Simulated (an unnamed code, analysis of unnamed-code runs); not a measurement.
# O_C-V_Si (0) in a 64-atom cell of SiC (F-43m), part 2 of 2

One charge state (0) of a complex in SiC (F-43m), run in a cell of 64 host atoms with 1 site emptied and 1 O put on a site of the host.

unnamed code; plane-wave PAW DFT, LDA; relaxation and single points of a defect supercell.

So far: The structure; Geometry, LDA.

### 3. Levels and charges at this geometry

Level of this step: plane-wave PAW DFT, LDA; single point of a neutral defect supercell on the structure relaxed with LDA (unnamed code).

Defect states can disperse in a cell of this size, so the energy is taken again at a 2×2×2 shifted mesh, on the relaxed structure. This run also reports how far each state near the gap is spread, and the spin density at the nuclei.

The sampling is now a 2×2×2 shifted mesh.

q0_M2.point/input.yaml reads:

```yaml
crystal:
  checkpoint: "../q0_M2.relax_smeared.run"
  host: checkpoint
basis:
  ecutwfc: 420
  xc_grid: 2
hamiltonian:
  xc: lda
kpoints:
  mp_grid: { grid: [2, 2, 2], shift: [0.5, 0.5, 0.5] }
magnetization:
  spin_polarized: true
  initial_magnetization: 2
  spin_locking: { lock_magnetization: hard }
scf:
  occupations: { method: fermi_dirac, width: 0.01 }
  max_iter: 100
output:
  forces: true
  eigenvalues: true
  charged_corrections:
    epsilon: 7.01
    static_epsilon: 10.34
    defect_position: [0.5, 0.5, 0.5]
  eigenstates: { localisation: true }
  populations: true
  efg: {}
  band_densities: [{ bands: [v1, v1] }, { bands: [c1, c1] }]
  write_density: true
  write_potential: true
  volumetric_format: npy
  elf: true
checkpoint:
  write: "../q0_M2.point.run"
  compress: false
  write_wavefunctions: false
  write_every: 100000
```

Launch:

```
> dft run input.yaml --threads 4 --pin off --max-ram 8478MiB --backend cpu --events-out ev --progress --plain --runs-dir out
```

Numbers of over 12 decimals in the logs are rounded to 6 here.

The program printed:

```text
[...]
Warning: at least one further symmetry operation maps every atom of the structure, as the run holds it, onto an atom to within 2.57e-5 (fractional), and is not used: no operation is sought that the atoms, as the run holds them, miss by more than 2.00e-5, [...]
crystal.checkpoint: the structure is that of <dir>, a `relax` run, at its step 6: its result, under lda at a charge of 0 e; 63 atoms read, 3 with a starting moment; this run starts in the magnetic order that was found there; [...]
[...]
Crystal: 63 atoms, lattice volume = 649.000 Å³
Basis set: ecut = 420 eV, 12797 PW (Γ), exchange–correlation on 120×120×120 points (8 copies of the dense FFT grid, shifted against one another)
Bands: 191, of which v1, the nominal top of the filled ones, is band 127 counted from 1 (126 counted from 0)
Symmetry: 1 space group operations
[...]
k-points: 4 of 8 (time reversal used)
[...]
Starting moments: Σ|m| = 2 μB on 3 of 63 sites
[...]
SCF iter   1: F=—  HF=-27036.558872 eV  |F-HF|=—  |Δ(HF+E_count)|=         —  Δρ=8.66e-2 (↑7.96e-2 ↓8.66e-2)  dr2=2.44e2  dr2_m=7.69e-1  M=2.000 μB ∫|m|=2.131 μB  β_m=0.30  ethr=3.10e-3  ⟨swp⟩=6.8  Hψ=6651  notcnv=0  defer=341
[...]
SCF iter  12: F=-26968.719451 eV  HF=-26968.719451 eV  |F-HF|=7.45e-9  |Δ(HF+E_count)|=   2.52e-8  Δρ=6.48e-7 (↑4.72e-7 ↓6.48e-7)  dr2=1.25e-8  dr2_m=1.66e-10  M=2.000 μB ∫|m|=2.087 μB  ethr=3.94e-11  ⟨swp⟩=8.0  Hψ=8109  notcnv=0
SCF 1 converged in 12 iterations: F = -26968.719451 eV  dr2 = 1.25e-8
[...]
SCF converged after 12 iterations
Stability checked in part: among states of this total moment the steps that led to this state did not find it unstable. No probe was made; neither looks for a lower state of another moment (fixed_total_moment; see scf.lower_state_search)
Magnetization: 2.0000 μB (128.0000 up, 126.0000 down)
Absolute magnetization: 2.0898 μB (∫|ρ↑−ρ↓|, with the PAW one-centre terms)
[...]
Per-site moments (μB) at R_I (Å): [(6.0517442957226735e-5, 0.770824), (-0.000347913, 0.769161), (-0.000347818, 0.769157), [... 60 left out ...]
Free energy (F): -26968.719451 eV
[...]
Internal energy: -26968.719451 eV  (E = F + TS)
E sigma→0 (E₀):  -26968.719451 eV
Fermi energy:    10.017057 (↑ 10.572651, ↓ 9.746626) eV
[...]
--- Forces (eV/Å), atoms counted from 1 ---
  atom   1  Si    -0.00895121    -0.00867003     0.00939789
  atom   2  Si    -0.00480135     0.00889891    -0.00914289
  [... 5 atoms left out ...]
  atom   8  O      0.10252980     0.10230133    -0.09993176
  [... 18 atoms left out ...]
  atom  27  Si    -0.06109349     0.06435496    -0.03404922
  atom  28  Si    -0.06129465     0.03295751    -0.06466371
  [... 2 atoms left out ...]
  atom  31  C      0.22788143    -0.13151361     0.13187850
  [... 10 atoms left out ...]
  atom  42  Si     0.03218454     0.06414415     0.06173468
  [... 1 atom left out ...]
  atom  44  Si     0.06480469     0.03280056     0.06140339
  [... 1 atom left out ...]
  atom  46  C     -0.13248251    -0.13219761    -0.22521506
  [... 3 atoms left out ...]
  atom  50  Si     0.03303358    -0.06162689    -0.06418326
  atom  51  Si     0.06473659    -0.06122195    -0.03489829
  [... 1 atom left out ...]
  atom  53  C     -0.13203871     0.22847223     0.13166606
  [... 10 atoms left out ...]
  max |Σ_I F_I| component: 6.48e-5 eV/Å
--- PAW observables at the nuclei: V_zz in 10²¹ V/m², potentials from the cell's mean, atoms counted from 1 ---
  [... 14 lines on atoms farther from the defect left out ...]
  atom   8  O  V_zz =   -11.148390   η = 0.0002   by run symmetry: allowed
            electrostatic potential = -622.716742 V   contact ρ = 2123.391621 e/Å³   contact ρ_s (e/Å³): all electrons -0.038486, valence -0.034355
  [... 36 lines on atoms farther from the defect left out ...]
  atom  27  Si V_zz =    -2.248817   η = 0.1710   by run symmetry: allowed
[...]
atom  28  Si V_zz =    -2.249365   η = 0.1701   by run symmetry: allowed
[...]
atom  31  C  V_zz =    +2.196213   η = 0.0257   by run symmetry: allowed
[...]
atom  42  Si V_zz =    -2.249885   η = 0.1710   by run symmetry: allowed
[...]
atom  44  Si V_zz =    -2.249655   η = 0.1708   by run symmetry: allowed
[...]
atom  46  C  V_zz =    +2.194851   η = 0.0260   by run symmetry: allowed
[...]
atom  50  Si V_zz =    -2.249343   η = 0.1702   by run symmetry: allowed
[...]
atom  51  Si V_zz =    -2.249130   η = 0.1710   by run symmetry: allowed
[...]
atom  53  C  V_zz =    +2.196537   η = 0.0258   by run symmetry: allowed
[...]
--- Band table (eV; the first three rows and the last of 8) ---
[...]
[... further k-points left out ...]
--- Löwdin populations: 63 sites ---
  site symbol       q [e]    m [muB]
     0     Si      2.9574    -0.0000
     1     Si      2.9543    -0.0010
  [... 5 atoms left out ...]
     7      O      6.6563     0.0012
  [... 18 atoms left out ...]
    26     Si      2.9491    -0.0072
    27     Si      2.9491    -0.0072
  [... 2 atoms left out ...]
    30      C      4.8590     0.5267
  [... 10 atoms left out ...]
    41     Si      2.9491    -0.0072
  [... 1 atom left out ...]
    43     Si      2.9491    -0.0072
  [... 1 atom left out ...]
    45      C      4.8591     0.5265
  [... 3 atoms left out ...]
    49     Si      2.9491    -0.0072
    50     Si      2.9491    -0.0072
  [... 1 atom left out ...]
    52      C      4.8590     0.5268
  [... 10 atoms left out ...]
  spilling = 0.010064 (of n_electrons = 254.000000)
--- Band densities, each state counted as filled ---
  window                                       electrons  max residual (eV)  cut levels
  bands: [v1, v1]                    1.000000 + 1.000000             3.2e-4           2
  bands: [c1, c1]                    1.000000 + 1.000000             3.7e-4           2
```

Wall time 2.1 min (4 threads of Arm Neoverse V2, shared host); peak memory 2.6 GiB.

Under LDA at a 2×2×2 shifted mesh the largest force component on this structure is 0.23 eV/Å, so it isn't at rest in these settings.

From eigenstates.tsv, first k-point; energies on the run's zero. The participation number counts the atoms that a state is spread over, of 63; bands count from 0.

```tsv
spin	band	energy (eV)	occupation	participation	largest share on	share
down	120	8.391	1.00	34.6	C63	0.08
down	121	8.391	1.00	34.6	C63	0.08
down	122	8.603	1.00	42.8	C29	0.04
down	123	8.791	1.00	41.7	C24	0.04
down	124	8.791	1.00	41.7	C60	0.04
down	125	8.941	1.00	9.5	C31	0.18
down	126	10.550	0.00	5.6	C46	0.34
down	127	10.550	0.00	5.6	C53	0.37
down	128	11.289	0.00	48.2	Si12	0.05
down	129	11.529	0.00	58.8	Si20	0.02
down	130	11.529	0.00	58.8	Si3	0.03
up	122	8.426	1.00	11.5	C31	0.16
up	123	8.559	1.00	42.9	C29	0.04
up	124	8.741	1.00	41.2	C61	0.05
up	125	8.742	1.00	41.2	C60	0.04
up	126	9.888	1.00	6.1	C53	0.31
up	127	9.888	1.00	6.1	C46	0.36
up	128	11.251	0.00	47.6	Si12	0.05
up	129	11.506	0.00	58.8	Si4	0.02
up	130	11.506	0.00	58.8	Si3	0.03
up	131	12.544	0.00	49.9	O8	0.04
up	132	12.821	0.00	56.0	Si12	0.03
```

Under LDA at the first k-point of a 2×2×2 shifted mesh, the highest filled state is spin up, spread over 6 of 63 atoms, and the lowest empty one, 0.66 eV above it, is spin down, spread over 6 of 63 atoms.

Löwdin populations of the atoms near the centre, and their excess over far atoms of the same element, which can also hold differences between inequivalent host sites (the log counts sites from 0):

```tsv
atom	distance from the centre (Å)	electrons	excess
C53	2.03	4.859	-0.104
C46	2.04	4.859	-0.104
C31	2.04	4.859	-0.104
O8	2.17	6.656	-
Si51	3.03	2.949	-0.010
Si44	3.03	2.949	-0.010
Si50	3.03	2.949	-0.010
Si42	3.03	2.949	-0.010
```

The largest moments in the atoms' spheres: C53 0.27, C31 0.27, C46 0.27, C55 0.03, C29 0.03, C54 0.03 μB.

Contact couplings A = (2/3) μ0 ge μB gN μN ρs / (2S h), for each element's most abundant magnetic isotope:

```tsv
atom	isotope	distance from the centre (Å)	contact spin density (e/Å³)	A (MHz)
C46	13C	2.04	0.481	40.1
C31	13C	2.04	0.481	40.0
C53	13C	2.03	0.481	40.0
Si59	29Si	3.05	-0.149	9.8
Si57	29Si	3.06	-0.149	9.8
Si58	29Si	3.05	-0.149	9.8
C55	13C	4.71	0.0864	7.2
C30	13C	4.72	0.0863	7.2
C54	13C	4.72	0.0863	7.2
C29	13C	4.73	0.0863	7.2
```

Spin density in the ac plane at fractional y = 0.500, through the centre, with atoms of Si within 0.45 Å of it.

Ten even steps from '0' (-0.21 × 1e-2 e/Å³) to '9' (2.73 × 1e-2 e/Å³), each cell a mean:
```
000000000000000000000000
110010000000000000000000
001111000000000000011100
001221000000000000122100
001222000000000000122100
000111000000000000011000
000000000111112100000000
000000014542235630000000
000000027973259961000000
000000137973248952000000
000000135642124531000000
000000123321012221000000
000000011110123421000000
000000001001247741000000
000000000011369951000000
000000000011357730000000
000000000001233210000000
000000000000111000000000
000000000000000000121100
000000000000000000122110
000000000000000000122100
010000000000000000011100
011000000000000000000010
000000000000000000000010
```
Columns run along a (8.7 Å), rows up along c (8.7 Å). Atoms in or near the plane, at fractional coordinates: Si at (0.00, 0.00), Si at (0.25, 0.25), Si at (0.00, 0.50), Si at (0.25, 0.75), Si at (0.50, 0.00), Si at (0.75, 0.25), Si at (0.75, 0.75).

ELF in the ac plane at fractional y = 0.500, through the centre, with atoms of Si within 0.45 Å of it. It is the smooth field of the valence electrons, not physical close to the nuclei.

Values, 13 rows by 16 columns, each cell a mean:
```
0.29 0.57 0.40 0.12 0.08 0.28 0.57 0.39 0.30 0.57 0.40 0.13 0.09 0.27 0.56 0.40
0.36 0.59 0.63 0.47 0.37 0.60 0.62 0.45 0.36 0.58 0.62 0.46 0.38 0.61 0.62 0.44
0.07 0.26 0.55 0.39 0.28 0.52 0.36 0.11 0.07 0.24 0.51 0.35 0.29 0.55 0.38 0.11
0.05 0.19 0.47 0.30 0.26 0.45 0.34 0.08 0.04 0.22 0.49 0.31 0.25 0.46 0.33 0.08
0.29 0.51 0.64 0.51 0.40 0.67 0.57 0.20 0.11 0.43 0.68 0.53 0.39 0.62 0.58 0.38
0.34 0.62 0.45 0.18 0.13 0.31 0.38 0.17 0.11 0.28 0.32 0.17 0.11 0.32 0.61 0.46
0.24 0.40 0.28 0.07 0.03 0.04 0.05 0.04 0.06 0.12 0.11 0.05 0.04 0.18 0.43 0.26
0.41 0.67 0.57 0.37 0.13 0.10 0.08 0.03 0.13 0.41 0.48 0.29 0.21 0.43 0.66 0.53
0.19 0.42 0.70 0.65 0.27 0.26 0.14 0.03 0.10 0.42 0.68 0.50 0.38 0.65 0.51 0.25
0.04 0.18 0.42 0.27 0.24 0.35 0.24 0.05 0.04 0.19 0.41 0.23 0.24 0.40 0.27 0.06
0.13 0.35 0.62 0.45 0.38 0.74 0.56 0.22 0.14 0.36 0.62 0.47 0.38 0.65 0.46 0.19
0.41 0.65 0.57 0.35 0.29 0.52 0.66 0.52 0.41 0.65 0.56 0.32 0.28 0.51 0.65 0.52
0.26 0.44 0.31 0.07 0.05 0.20 0.46 0.29 0.26 0.44 0.30 0.07 0.05 0.20 0.46 0.29
```
Columns run along a (8.7 Å), rows up along c (8.7 Å). Atoms in or near the plane, at fractional coordinates: Si at (0.00, 0.00), Si at (0.25, 0.25), Si at (0.00, 0.50), Si at (0.25, 0.75), Si at (0.50, 0.00), Si at (0.75, 0.25), Si at (0.75, 0.75).

Valence density in the ac plane at fractional y = 0.500, through the centre, with atoms of Si within 0.45 Å of it. It is the smooth field of the valence electrons, not physical close to the nuclei.

Ten even steps from '_' (0.03 e/Å³) to '@' (0.46 e/Å³), each cell a mean:
```
--**%%++::......--**%%==::**%%++::......--**%%==
##@@%%**==::::--++##@@%%##@@%%**==::::--++##@@%%
**######**++==++######****######**++==++######**
--==++##%%%%##%%%%##++----==++##%%%%##%%%%##++--
..::==##@@**++%%%%++--....::==##%%**++%%%%++--..
__..--**##--..==##==::____..--**##::..++##==::..
__..--**%%==::**##++::____..--**%%==::**%%++::..
::--==##@@%%##%%%%++::..__..--**@@%%##%%%%**==::
==++**####********==::..__..--++******######**++
##%%%%##++--------::..____..::--------==++##%%%%
++%%%%++--..........________..........::==##@@**
..++##++::..__________________________..--**##::
--**%%++::..__________________....____..--**%%==
##@@@@**==::....____________..::::::::--++##@@%%
**##%%%%##++--::::..______..::==++++++++######**
--==**%%@@%%**++--::______..--**%%####%%%%##++--
..::==##@@##==++++::..____..--**%%**==%%%%++--..
__..--**##::..==**--..____..--**##::..++##==::..
....--##%%--::##%%++::......--**%%==--##%%++::..
::--++%%@@%%##@@@@##==::::--++##@@%%##@@%%**==::
++++########**##%%%%**++++++######****######**++
##%%%%##++----==**%%@@%%##%%%%**==----==++##@@%%
++%%%%++--....::==##@@**++%%%%++::....::==##@@**
..++##==::..__..--**##::..++##==::____..--**##::
```
Columns run along a (8.7 Å), rows up along c (8.7 Å). Atoms in or near the plane, at fractional coordinates: Si at (0.00, 0.00), Si at (0.25, 0.25), Si at (0.00, 0.50), Si at (0.25, 0.75), Si at (0.50, 0.00), Si at (0.75, 0.25), Si at (0.75, 0.75).

From the caveats of place-levels on the LDA run of this state at a 2×2×2 shifted mesh, each cut to its opening words:

- charge 0 (2 μB): it set out from the moments of a save, which an earlier run chose

### 4. Summary of results

| Quantity | Value |
| --- | --- |
| charge | 0 |
| total moment | 2.00 μB, locked in the input |
| energy gained in the first finished relaxation of this state as set up | 3.10 eV, from the randomly displaced start |
| largest displacement from the ideal sites | 0.30 Å |
| atoms nearest to the centre | C 2.03, C 2.04, C 2.04, O 2.17, Si 3.03, Si 3.03, Si 3.03, Si 3.03, Si 3.04, Si 3.04, Si 3.05, Si 3.05, Si 3.06 Å |
| highest filled state at the first k-point | spin up, spread over 6 of 63 atoms |
| lowest empty state at the first k-point | 0.66 eV above it, spin down, spread over 6 of 63 atoms |

What this shows: At charge 0 the cell relaxes by 3.10 eV from its start (a figure that depends in part on that start) in its first finished relaxation; after the last one (LDA) atoms stand up to 0.30 Å from the ideal sites; at the first k-point the highest filled state is spread over 6 of 63 atoms and the lowest empty one lies 0.66 eV above it. place-levels (LDA) holds charge 0 at 2 μB, and puts (0/−1) at 1.30 eV (with band filling) above the valence top, with a gap of 1.30 eV. The energy fell by 3.097 eV from the randomly displaced start; against the sites as typed, O8 ends farthest off, by 0.30 Å, once the mean shift is taken out. What this leaves open: the images are only 8.7 Å apart; LDA makes the gap too small and tends to spread out bound carriers; force components of up to 0.23 eV/Å remain in a run at the final settings.

[Logs are printed without paths, hosts, clocks, repeated set-up lines and the standing remarks that a program may print on its own settings, such as how far it seeks lower states.]

[Hosts, paths, dates, database ids (printed as entryN), source tags and the programs' standing remarks are cut or masked in the printed files.]

[A defect's name tells the site on which it was built; relaxed atoms can leave that site.]

[For some hosts the program warned that the k-mesh of the response run may be too coarse for force constants and the static dielectric constant; such warnings are not shown here.]
